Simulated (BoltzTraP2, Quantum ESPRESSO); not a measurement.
# BN: band edges, effective masses and transport, part 4 of 5

Wanted: the gap, valleys, effective masses and constant-relaxation-time transport of BN.

Quantum ESPRESSO 7.5; DFT LDA, scalar-relativistic, plane waves, PseudoDojo norm-conserving pseudopotentials.

So far, gap on the ground-state mesh (eV): step 2 (a first look on a coarse mesh) 2.62; step 3 (relaxing the structure) 3.35.

### Step 6. Bands along a path

Eigenvalues along a path through the zone show the dispersion between the points of the mesh.

A path through the symmetry points, for the eye.

bands.in

```
&CONTROL
  verbosity = 'high'
  calculation = 'bands'
  prefix      = 'x'
  outdir      = './tmp'
  pseudo_dir  = './pseudo'
/
&SYSTEM
  nbnd = 12
  ibrav       = 0
  nat         = 2
  ntyp        = 2
  ecutwfc     = 84.0
  occupations = 'fixed'
/
&ELECTRONS
  diago_full_acc = .true.
  diago_thr_init = 1.0d-9
  conv_thr         = 1.0d-12
  mixing_beta      = 0.7
  electron_maxstep = 100
/
ATOMIC_SPECIES
 B      10.8100  B.upf
 N      14.0070  N.upf
CELL_PARAMETERS angstrom
     2.487321464   -0.002382553    0.002070078
    -1.238464110    2.157076971   -0.001900714
    -0.622002154   -1.079008877    3.247407109
ATOMIC_POSITIONS crystal
 B      0.002546216   0.002246162  -0.006595019
 N      0.336111181   0.668676235   0.993400019
K_POINTS crystal
 76
   0.000000000  0.000000000  0.000000000 1
   0.046271039  0.046271039 -0.046271039 1
   0.092542079  0.092542079 -0.092542079 1
   0.138813118  0.138813118 -0.138813118 1
   0.185084157  0.185084157 -0.185084157 1
   0.231355197  0.231355197 -0.231355197 1
   0.277626236  0.277626236 -0.277626236 1
   0.323897275  0.323897275 -0.323897275 1
      [... 68 more points cut here ...]
```

Run with:

```
> OMP_NUM_THREADS=1 mpirun -n 4 pw.x -nk 4 -in bands.in > bands.out
```

The log of the run:

```text
[banner, memory and clock lines left out]
Program PWSCF v.7.5

     Atomic positions and unit cell read from directory:
     ./tmp/x.save/

     G-vector sticks info

     bravais-lattice index     =            0
     lattice parameter (alat)  =       4.7004  a.u.
     unit-cell volume          =     117.5176 (a.u.)^3
     number of atoms/cell      =            2
     number of atomic types    =            2
     number of electrons       =         8.00
     number of Kohn-Sham states=           12
     kinetic-energy cutoff     =      84.0000  Ry
     charge density cutoff     =     336.0000  Ry
     Exchange-correlation= SLA  PW   NOGX NOGC
                           (   1   4   0   0   0   0   0)

     celldm(1)=   4.700360  celldm(2)=   0.000000  celldm(3)=   0.000000
     celldm(4)=   0.000000  celldm(5)=   0.000000  celldm(6)=   0.000000

     crystal axes: (cart. coord. in units of alat)
               a(1) = (   0.999999  -0.000958   0.000832 )
               a(2) = (  -0.497910   0.867228  -0.000764 )
               a(3) = (  -0.250069  -0.433803   1.305583 )

     reciprocal axes: (cart. coord. in units 2 pi/alat)
               b(1) = (  1.000233  0.574611  0.382507 )
               b(2) = (  0.000786  1.153888  0.383551 )
               b(3) = ( -0.000637  0.000309  0.765922 )

     PseudoPot. # 1 for B  read from file:
     ./pseudo/B.upf
     Pseudo is Norm-conserving + core correction, Zval =  3.0
     Using radial grid of 1498 points,  4 beta functions with:
                l(1) =   0
                l(2) =   0
                l(3) =   1
                l(4) =   1

     PseudoPot. # 2 for N  read from file:
     ./pseudo/N.upf
     Pseudo is Norm-conserving + core correction, Zval =  5.0
     Using radial grid of 1058 points,  4 beta functions with:
                l(1) =   0
                l(2) =   0
                l(3) =   1
                l(4) =   1

     atomic species   valence    mass     pseudopotential
     B                 3.00    10.81000     B ( 1.00)
     N                 5.00    14.00700     N ( 1.00)

     No symmetry found

   Cartesian axes

     site n.     atom                  positions (alat units)
         1        B      tau(   1) = (   0.0030770   0.0048064  -0.0086099  )
         2        N      tau(   2) = (  -0.2452483   0.1486328   1.2967349  )

   Crystallographic axes

     site n.     atom                  positions (cryst. coord.)
         1        B      tau(   1) = (  0.0025462  0.0022462 -0.0065950  )
         2        N      tau(   2) = (  0.3361112  0.6686762  0.9934000  )

     number of k points=    76
                       cart. coord. in units 2pi/alat
        k(    1) = (   0.0000000   0.0000000   0.0000000), wk =   0.0263158
        k(    2) = (   0.0463477   0.0799651   0.0000063), wk =   0.0263158
        k(    3) = (   0.0926953   0.1599303   0.0000126), wk =   0.0263158
        k(    4) = (   0.1390430   0.2398954   0.0000189), wk =   0.0263158
        k(    5) = (   0.1853907   0.3198606   0.0000251), wk =   0.0263158
        k(    6) = (   0.2317383   0.3998257   0.0000314), wk =   0.0263158
        [...]

                       cryst. coord.
        k(    1) = (   0.0000000   0.0000000   0.0000000), wk =   0.0263158
        k(    2) = (   0.0462710   0.0462710  -0.0462710), wk =   0.0263158
        k(    3) = (   0.0925421   0.0925421  -0.0925421), wk =   0.0263158
        k(    4) = (   0.1388131   0.1388131  -0.1388131), wk =   0.0263158
        k(    5) = (   0.1850842   0.1850842  -0.1850842), wk =   0.0263158
        k(    6) = (   0.2313552   0.2313552  -0.2313552), wk =   0.0263158
        [...]

     Dense  grid:    12245 G-vectors     FFT dimensions: (  27,  27,  40)

     Dynamical RAM for                 wfc:       0.28 MB

     Dynamical RAM for     wfc (w. buffer):       0.28 MB

     Dynamical RAM for           str. fact:       0.37 MB

     Dynamical RAM for           local pot:       0.00 MB

     Dynamical RAM for          nlocal pot:       0.37 MB

     Dynamical RAM for                qrad:       0.84 MB

     Dynamical RAM for          rho,v,vnew:       1.23 MB

     Dynamical RAM for           G-vectors:       0.79 MB

     Dynamical RAM for          h,s,v(r/c):       0.03 MB

     Dynamical RAM for          <psi|beta>:       0.00 MB

     Dynamical RAM for                 psi:       0.56 MB

     Dynamical RAM for                hpsi:       0.56 MB

     Dynamical RAM for      wfcinit/wfcrot:       0.56 MB

     The potential is recalculated from file :
     ./tmp/x.save/charge-density

     Starting wfcs are    8 randomized atomic wfcs +    4 random wfcs

     Band Structure Calculation
     Davidson diagonalization with overlap

     Computing kpt #:     1  of    19 on this pool

     Computing kpt #:     2  of    19 on this pool

     Computing kpt #:     3  of    19 on this pool

     Computing kpt #:     4  of    19 on this pool

     Computing kpt #:     5  of    19 on this pool

     Computing kpt #:     6  of    19 on this pool

     Computing kpt #:     7  of    19 on this pool

     Computing kpt #:     8  of    19 on this pool

     Computing kpt #:     9  of    19 on this pool

     Computing kpt #:    10  of    19 on this pool

     Computing kpt #:    11  of    19 on this pool

     Computing kpt #:    12  of    19 on this pool

     Computing kpt #:    13  of    19 on this pool

     Computing kpt #:    14  of    19 on this pool

     Computing kpt #:    15  of    19 on this pool

     Computing kpt #:    16  of    19 on this pool

     Computing kpt #:    17  of    19 on this pool

     Computing kpt #:    18  of    19 on this pool

     Computing kpt #:    19  of    19 on this pool

     ethr =  1.00E-09,  avg # of iterations = 24.6

     End of band structure calculation

          k = 0.0000 0.0000 0.0000 (  1541 PWs)   bands (ev):

   -12.9241   0.7004   3.4941   3.4981   9.9120  16.5207  16.6453  18.0215
    20.0647  30.6138  32.9976  33.3334

          k = 0.0463 0.0800 0.0000 (  1523 PWs)   bands (ev):

   -12.7962   0.8563   2.9917   3.2429  10.1381  16.6022  17.0445  17.5216
    20.4929  30.3721  31.0254  32.6096

          k = 0.0927 0.1599 0.0000 (  1523 PWs)   bands (ev):

   -12.4183   1.3144   1.7568   2.5494  10.7522  16.1846  16.6856  18.2576
    21.6520  26.9616  31.3339  32.1179

          k = 0.1390 0.2399 0.0000 (  1525 PWs)   bands (ev):

   -11.8099   0.2498   1.5657   2.0418  11.6935  14.3820  17.1305  19.4844
    23.4551  23.8216  30.3456  33.3772

     [... levels at further points cut ...]
          k = 0.0007 0.5768-0.1912 (  1524 PWs)   bands (ev):

    -9.5698  -4.1347   0.6325   3.8495   9.3882  15.0098  18.3704  21.1615
    25.4800  26.7849  28.2719  30.1306

     XML data file, pseudopotentials, collected wavefunctions
```

The job ended after 3.2 s (4 MPI ranks of Arm Neoverse V2, shared host; peak memory 0.09 GiB; 13 s of CPU time).

The electronic bands at the labelled points (eV, zero at the Fermi or highest occupied level of the dense run; v1 is the highest filled band, c1 the lowest empty one):

| point | v3 | v2 | v1 | c1 | c2 |
| --- | --- | --- | --- | --- | --- |
| Γ | -4.38 | -1.58 | -1.58 | 4.83 | 11.44 |
| halfway | -6.30 | -4.61 | -2.11 | 7.41 | 7.87 |
| C | -8.42 | -6.96 | -0.94 | 3.75 | 12.26 |
| jump to C2 | -8.42 | -6.96 | -0.94 | 3.75 | 12.26 |
| halfway | -8.86 | -5.38 | -1.65 | 3.42 | 11.19 |
| Y2 | -9.03 | -4.52 | -1.92 | 3.25 | 9.90 |
| halfway | -5.35 | -4.10 | -3.27 | 7.86 | 10.09 |
| Γ | -4.38 | -1.58 | -1.58 | 4.83 | 11.44 |
| halfway | -5.42 | -3.23 | -2.91 | 6.68 | 9.81 |
| M2 | -9.37 | -4.44 | -0.46 | 5.95 | 9.42 |
| halfway | -8.91 | -6.22 | -0.09 | 5.43 | 11.48 |
| D | -8.37 | -7.13 | -0.80 | 4.98 | 12.78 |
| jump to D2 | -8.37 | -7.13 | -0.80 | 4.98 | 12.78 |
| halfway | -5.20 | -5.01 | -3.81 | 8.58 | 11.83 |
| A | -6.79 | -1.63 | -1.57 | 10.00 | 11.37 |
| halfway | -5.73 | -1.60 | -1.58 | 7.36 | 11.47 |
| Γ | -4.38 | -1.58 | -1.58 | 4.83 | 11.44 |
| jump to L2 | -9.21 | -4.45 | -1.24 | 4.30 | 9.93 |
| halfway | -5.33 | -3.31 | -3.24 | 7.08 | 9.40 |
| Γ | -4.38 | -1.58 | -1.58 | 4.83 | 11.44 |
| halfway | -5.33 | -3.31 | -3.24 | 7.08 | 9.40 |
| V2 | -9.21 | -4.45 | -1.23 | 4.31 | 9.93 |

The electronic bands as a text plot (rows in eV, shown from -8.0 to 7.9 only; labels by their first letter):

```
    7.5 |    +          ++      ++        +
    6.9 |   +          +       +         +           ++      ++
    6.2 |                 +       ++             +     +    +
    5.6 |  +  +       +       +     ++  +           +   +  +   +
    4.9 |++                +++        ++          ++     ++     +
    4.2 |      ++
    3.6 |        +++++
    2.9 |
    2.2 |
    1.6 |
    0.9 |
    0.3 |                             *
   -0.4 |      **                  ***
   -1.1 |     *  *                *    *
   -1.7 |**       ***      ***   *      *    *******     **     *
   -2.4 | ** *       *   **   * *           *       *  **  **  *
   -3.0 |  **         * * *   **         *  *        ** *  * **
   -3.7 |  **          * *    * *          *         * *    * *
   -4.4 |**  *      *** ******   ***      *       ***   ****   **
   -5.0 |   *      *    *           *     **     *    *      *
   -5.7 |     *   *            *         *
   -6.3 |    * *       *             *  * * *  **
   -7.0 |       **              *     **     **      *        *
   -7.7 |     *       *                  *          *          *
         Γ      C|C Y       Γ      M  D|D     A   Γ|L     Γ     V
```

The path shows an indirect gap of 3.25 eV (valence top between M2 and D, conduction bottom at Y2). The least direct gap is 4.45 eV.

### Step 7. Search between mesh points

An extremum need not lie on a mesh point. Small steps around each candidate give slope and curvature, and a Newton step moves towards the true extremum.

bands.in

```
&CONTROL
  verbosity = 'high'
  calculation = 'bands'
  prefix      = 'x'
  outdir      = './tmp'
  pseudo_dir  = './pseudo'
/
&SYSTEM
  nbnd = 12
  ibrav       = 0
  nat         = 2
  ntyp        = 2
  ecutwfc     = 84.0
  occupations = 'fixed'
/
&ELECTRONS
  diago_full_acc = .true.
  diago_thr_init = 1.0d-9
  conv_thr         = 1.0d-12
  mixing_beta      = 0.7
  electron_maxstep = 100
/
ATOMIC_SPECIES
 B      10.8100  B.upf
 N      14.0070  N.upf
CELL_PARAMETERS angstrom
     2.487321464   -0.002382553    0.002070078
    -1.238464110    2.157076971   -0.001900714
    -0.622002154   -1.079008877    3.247407109
ATOMIC_POSITIONS crystal
 B      0.002546216   0.002246162  -0.006595019
 N      0.336111181   0.668676235   0.993400019
K_POINTS crystal
 19
   0.375000000  0.375000000  0.125000000 1
   0.422870109  0.351164958  0.113029167 1
   0.374954146  0.416514340  0.104233777 1
   0.375039840  0.374963419  0.187498449 1
   0.408816855  0.387501152  0.101851405 1
   0.408881702  0.328791008  0.131219280 1
   0.408877450  0.358120214  0.160728419 1
   0.408821108  0.358171946  0.072342266 1
   0.374995748  0.404329205  0.154509140 1
   0.374939405  0.404380938  0.066122986 1
   0.327129891  0.398835042  0.136970834 1
   0.375045854  0.333485659  0.145766223 1
   0.374960160  0.375036580  0.062501551 1
   0.341183145  0.362498848  0.148148595 1
   0.341118298  0.421208992  0.118780720 1
   0.341122550  0.391879786  0.089271581 1
   0.341178892  0.391828054  0.177657734 1
   0.375004252  0.345670795  0.095490860 1
   0.375060595  0.345619062  0.183877014 1
```

The log of the run:

```text
[banner, memory and clock lines left out]
Program PWSCF v.7.5

     Atomic positions and unit cell read from directory:
     ./tmp/x.save/

     G-vector sticks info

     bravais-lattice index     =            0
     lattice parameter (alat)  =       4.7004  a.u.
     unit-cell volume          =     117.5176 (a.u.)^3
     number of atoms/cell      =            2
     number of atomic types    =            2
     number of electrons       =         8.00
     number of Kohn-Sham states=           12
     kinetic-energy cutoff     =      84.0000  Ry
     charge density cutoff     =     336.0000  Ry
     Exchange-correlation= SLA  PW   NOGX NOGC
                           (   1   4   0   0   0   0   0)

     celldm(1)=   4.700360  celldm(2)=   0.000000  celldm(3)=   0.000000
     celldm(4)=   0.000000  celldm(5)=   0.000000  celldm(6)=   0.000000

     crystal axes: (cart. coord. in units of alat)
               a(1) = (   0.999999  -0.000958   0.000832 )
               a(2) = (  -0.497910   0.867228  -0.000764 )
               a(3) = (  -0.250069  -0.433803   1.305583 )

     reciprocal axes: (cart. coord. in units 2 pi/alat)
               b(1) = (  1.000233  0.574611  0.382507 )
               b(2) = (  0.000786  1.153888  0.383551 )
               b(3) = ( -0.000637  0.000309  0.765922 )

     PseudoPot. # 1 for B  read from file:
     ./pseudo/B.upf
     Pseudo is Norm-conserving + core correction, Zval =  3.0
     Using radial grid of 1498 points,  4 beta functions with:
                l(1) =   0
                l(2) =   0
                l(3) =   1
                l(4) =   1

     PseudoPot. # 2 for N  read from file:
     ./pseudo/N.upf
     Pseudo is Norm-conserving + core correction, Zval =  5.0
     Using radial grid of 1058 points,  4 beta functions with:
                l(1) =   0
                l(2) =   0
                l(3) =   1
                l(4) =   1

     atomic species   valence    mass     pseudopotential
     B                 3.00    10.81000     B ( 1.00)
     N                 5.00    14.00700     N ( 1.00)

     No symmetry found

   Cartesian axes

     site n.     atom                  positions (alat units)
         1        B      tau(   1) = (   0.0030770   0.0048064  -0.0086099  )
         2        N      tau(   2) = (  -0.2452483   0.1486328   1.2967349  )

   Crystallographic axes

     site n.     atom                  positions (cryst. coord.)
         1        B      tau(   1) = (  0.0025462  0.0022462 -0.0065950  )
         2        N      tau(   2) = (  0.3361112  0.6686762  0.9934000  )

     number of k points=    19
                       cart. coord. in units 2pi/alat
        k(    1) = (   0.3753025   0.6482258   0.3830120), wk =   0.1052632
        k(    2) = (   0.4231726   0.6482258   0.3830120), wk =   0.1052632
        k(    3) = (   0.3753025   0.6960959   0.3830120), wk =   0.1052632
        k(    4) = (   0.3753025   0.6482258   0.4308821), wk =   0.1052632
        k(    5) = (   0.4091518   0.6820751   0.3830120), wk =   0.1052632
        k(    6) = (   0.4091518   0.6143765   0.3830120), wk =   0.1052632
        [...]

                       cryst. coord.
        k(    1) = (   0.3750000   0.3750000   0.1250000), wk =   0.1052632
        k(    2) = (   0.4228701   0.3511650   0.1130292), wk =   0.1052632
        k(    3) = (   0.3749541   0.4165143   0.1042338), wk =   0.1052632
        k(    4) = (   0.3750398   0.3749634   0.1874984), wk =   0.1052632
        k(    5) = (   0.4088169   0.3875012   0.1018514), wk =   0.1052632
        k(    6) = (   0.4088817   0.3287910   0.1312193), wk =   0.1052632
        [...]

     Dense  grid:    12245 G-vectors     FFT dimensions: (  27,  27,  40)

     Dynamical RAM for                 wfc:       0.28 MB

     Dynamical RAM for     wfc (w. buffer):       0.28 MB

     Dynamical RAM for           str. fact:       0.37 MB

     Dynamical RAM for           local pot:       0.00 MB

     Dynamical RAM for          nlocal pot:       0.37 MB

     Dynamical RAM for                qrad:       0.84 MB

     Dynamical RAM for          rho,v,vnew:       1.23 MB

     Dynamical RAM for           G-vectors:       0.79 MB

     Dynamical RAM for          h,s,v(r/c):       0.03 MB

     Dynamical RAM for          <psi|beta>:       0.00 MB

     Dynamical RAM for                 psi:       0.56 MB

     Dynamical RAM for                hpsi:       0.56 MB

     Dynamical RAM for      wfcinit/wfcrot:       0.56 MB

     The potential is recalculated from file :
     ./tmp/x.save/charge-density

     Starting wfcs are    8 randomized atomic wfcs +    4 random wfcs

     Band Structure Calculation
     Davidson diagonalization with overlap

     Computing kpt #:     1  of     5 on this pool

     Computing kpt #:     2  of     5 on this pool

     Computing kpt #:     3  of     5 on this pool

     Computing kpt #:     4  of     5 on this pool

     Computing kpt #:     5  of     5 on this pool

     ethr =  1.00E-09,  avg # of iterations = 29.1

     End of band structure calculation

          k = 0.3753 0.6482 0.3830 (  1538 PWs)   bands (ev):

    -9.1357  -3.6178  -1.7240   5.0784  10.2285  17.0218  18.2855  19.2268
    21.4548  25.1340  28.5163  31.3312

          k = 0.4232 0.6482 0.3830 (  1537 PWs)   bands (ev):

    -9.2753  -3.6413  -1.3939   4.9675  10.4507  16.5099  18.2216  19.5789
    20.9843  25.2927  28.9094  31.5482

          k = 0.3753 0.6961 0.3830 (  1542 PWs)   bands (ev):

    -9.2844  -3.7748  -1.2015   4.9787  10.5040  16.5125  17.9245  19.7586
    20.6680  25.5351  28.9932  31.5793

          k = 0.3753 0.6482 0.4309 (  1535 PWs)   bands (ev):

    -9.1307  -3.6088  -1.7275   5.0422  10.1603  17.0563  18.0806  19.5558
    21.5753  25.1324  28.5105  31.1876

     [... levels at further points cut ...]
          k = 0.3753 0.6144 0.4169 (  1533 PWs)   bands (ev):

    -9.0667  -3.4715  -2.0193   5.0594  10.0434  17.1737  18.4601  19.3247
    22.1180  24.8185  28.2462  30.8907

     XML data file, pseudopotentials, collected wavefunctions
```

Elapsed: 1.5 s, on 4 MPI ranks; peak memory 0.09 GiB.

### Step 8. Locating the extrema

bands.in

```
&CONTROL
  verbosity = 'high'
  calculation = 'bands'
  prefix      = 'x'
  outdir      = './tmp'
  pseudo_dir  = './pseudo'
/
&SYSTEM
  nbnd = 12
  ibrav       = 0
  nat         = 2
  ntyp        = 2
  ecutwfc     = 84.0
  occupations = 'fixed'
/
&ELECTRONS
  diago_full_acc = .true.
  diago_thr_init = 1.0d-9
  conv_thr         = 1.0d-12
  mixing_beta      = 0.7
  electron_maxstep = 100
/
ATOMIC_SPECIES
 B      10.8100  B.upf
 N      14.0070  N.upf
CELL_PARAMETERS angstrom
     2.487321464   -0.002382553    0.002070078
    -1.238464110    2.157076971   -0.001900714
    -0.622002154   -1.079008877    3.247407109
ATOMIC_POSITIONS crystal
 B      0.002546216   0.002246162  -0.006595019
 N      0.336111181   0.668676235   0.993400019
K_POINTS crystal
 19
   0.365069369  0.365069369  0.134930631 1
   0.381026072  0.357124355  0.130940353 1
   0.365054084  0.378907483  0.128008557 1
   0.365082649  0.365057176  0.155763447 1
   0.376341654  0.369236420  0.127214433 1
   0.376363270  0.349666372  0.137003724 1
   0.376361852  0.359442774  0.146840104 1
   0.376343072  0.359460018  0.117378053 1
   0.365067952  0.374845771  0.144767011 1
   0.365049171  0.374863015  0.115304960 1
   0.349112666  0.373014383  0.138920909 1
   0.365084654  0.351231256  0.141852705 1
   0.365056089  0.365081563  0.114097815 1
   0.353797084  0.360902318  0.142646829 1
   0.353775468  0.380472366  0.132857538 1
   0.353776886  0.370695964  0.123021158 1
   0.353795666  0.370678720  0.152483209 1
   0.365070786  0.355292967  0.125094251 1
   0.365089567  0.355275723  0.154556302 1
```

The log of the run:

```text
[banner, memory and clock lines left out]
Program PWSCF v.7.5

     Atomic positions and unit cell read from directory:
     ./tmp/x.save/

     G-vector sticks info

     bravais-lattice index     =            0
     lattice parameter (alat)  =       4.7004  a.u.
     unit-cell volume          =     117.5176 (a.u.)^3
     number of atoms/cell      =            2
     number of atomic types    =            2
     number of electrons       =         8.00
     number of Kohn-Sham states=           12
     kinetic-energy cutoff     =      84.0000  Ry
[...]
21.7042  24.9981  28.4128  31.2002

          k = 0.3654 0.6470 0.3830 (  1538 PWs)   bands (ev):

    -9.1212  -3.5869  -1.7900   5.0808  10.1953  17.0577  18.3639  19.1766
    21.5817  25.0652  28.4595  31.2665

          k = 0.3654 0.6311 0.3990 (  1536 PWs)   bands (ev):

    -9.0815  -3.5245  -1.9389   5.0840  10.1077  17.1736  18.4621  19.1421
    21.8918  24.9170  28.3100  31.0780

     [... levels at further points cut ...]
          k = 0.3654 0.6198 0.3943 (  1536 PWs)   bands (ev):

    -9.0591  -3.4803  -2.0317   5.0804  10.0606  17.2339  18.5966  19.0607
    22.1024  24.8119  28.2177  30.9550

     XML data file, pseudopotentials, collected wavefunctions
```

It took 1.5 s on 4 MPI ranks; peak memory 0.09 GiB; 5.5 s of CPU time.

(Continued in part 5 of 5.)

[Launcher and loader lines and one remark on files are left out of these logs.]

[Logs are printed without paths, hosts, clocks, repeated set-up lines and the standing remarks that a program may print on its own settings, such as how far it seeks lower states.]

[Hosts, paths, dates, database ids (printed as entryN), source tags and the programs' standing remarks are cut or masked in the printed files.]
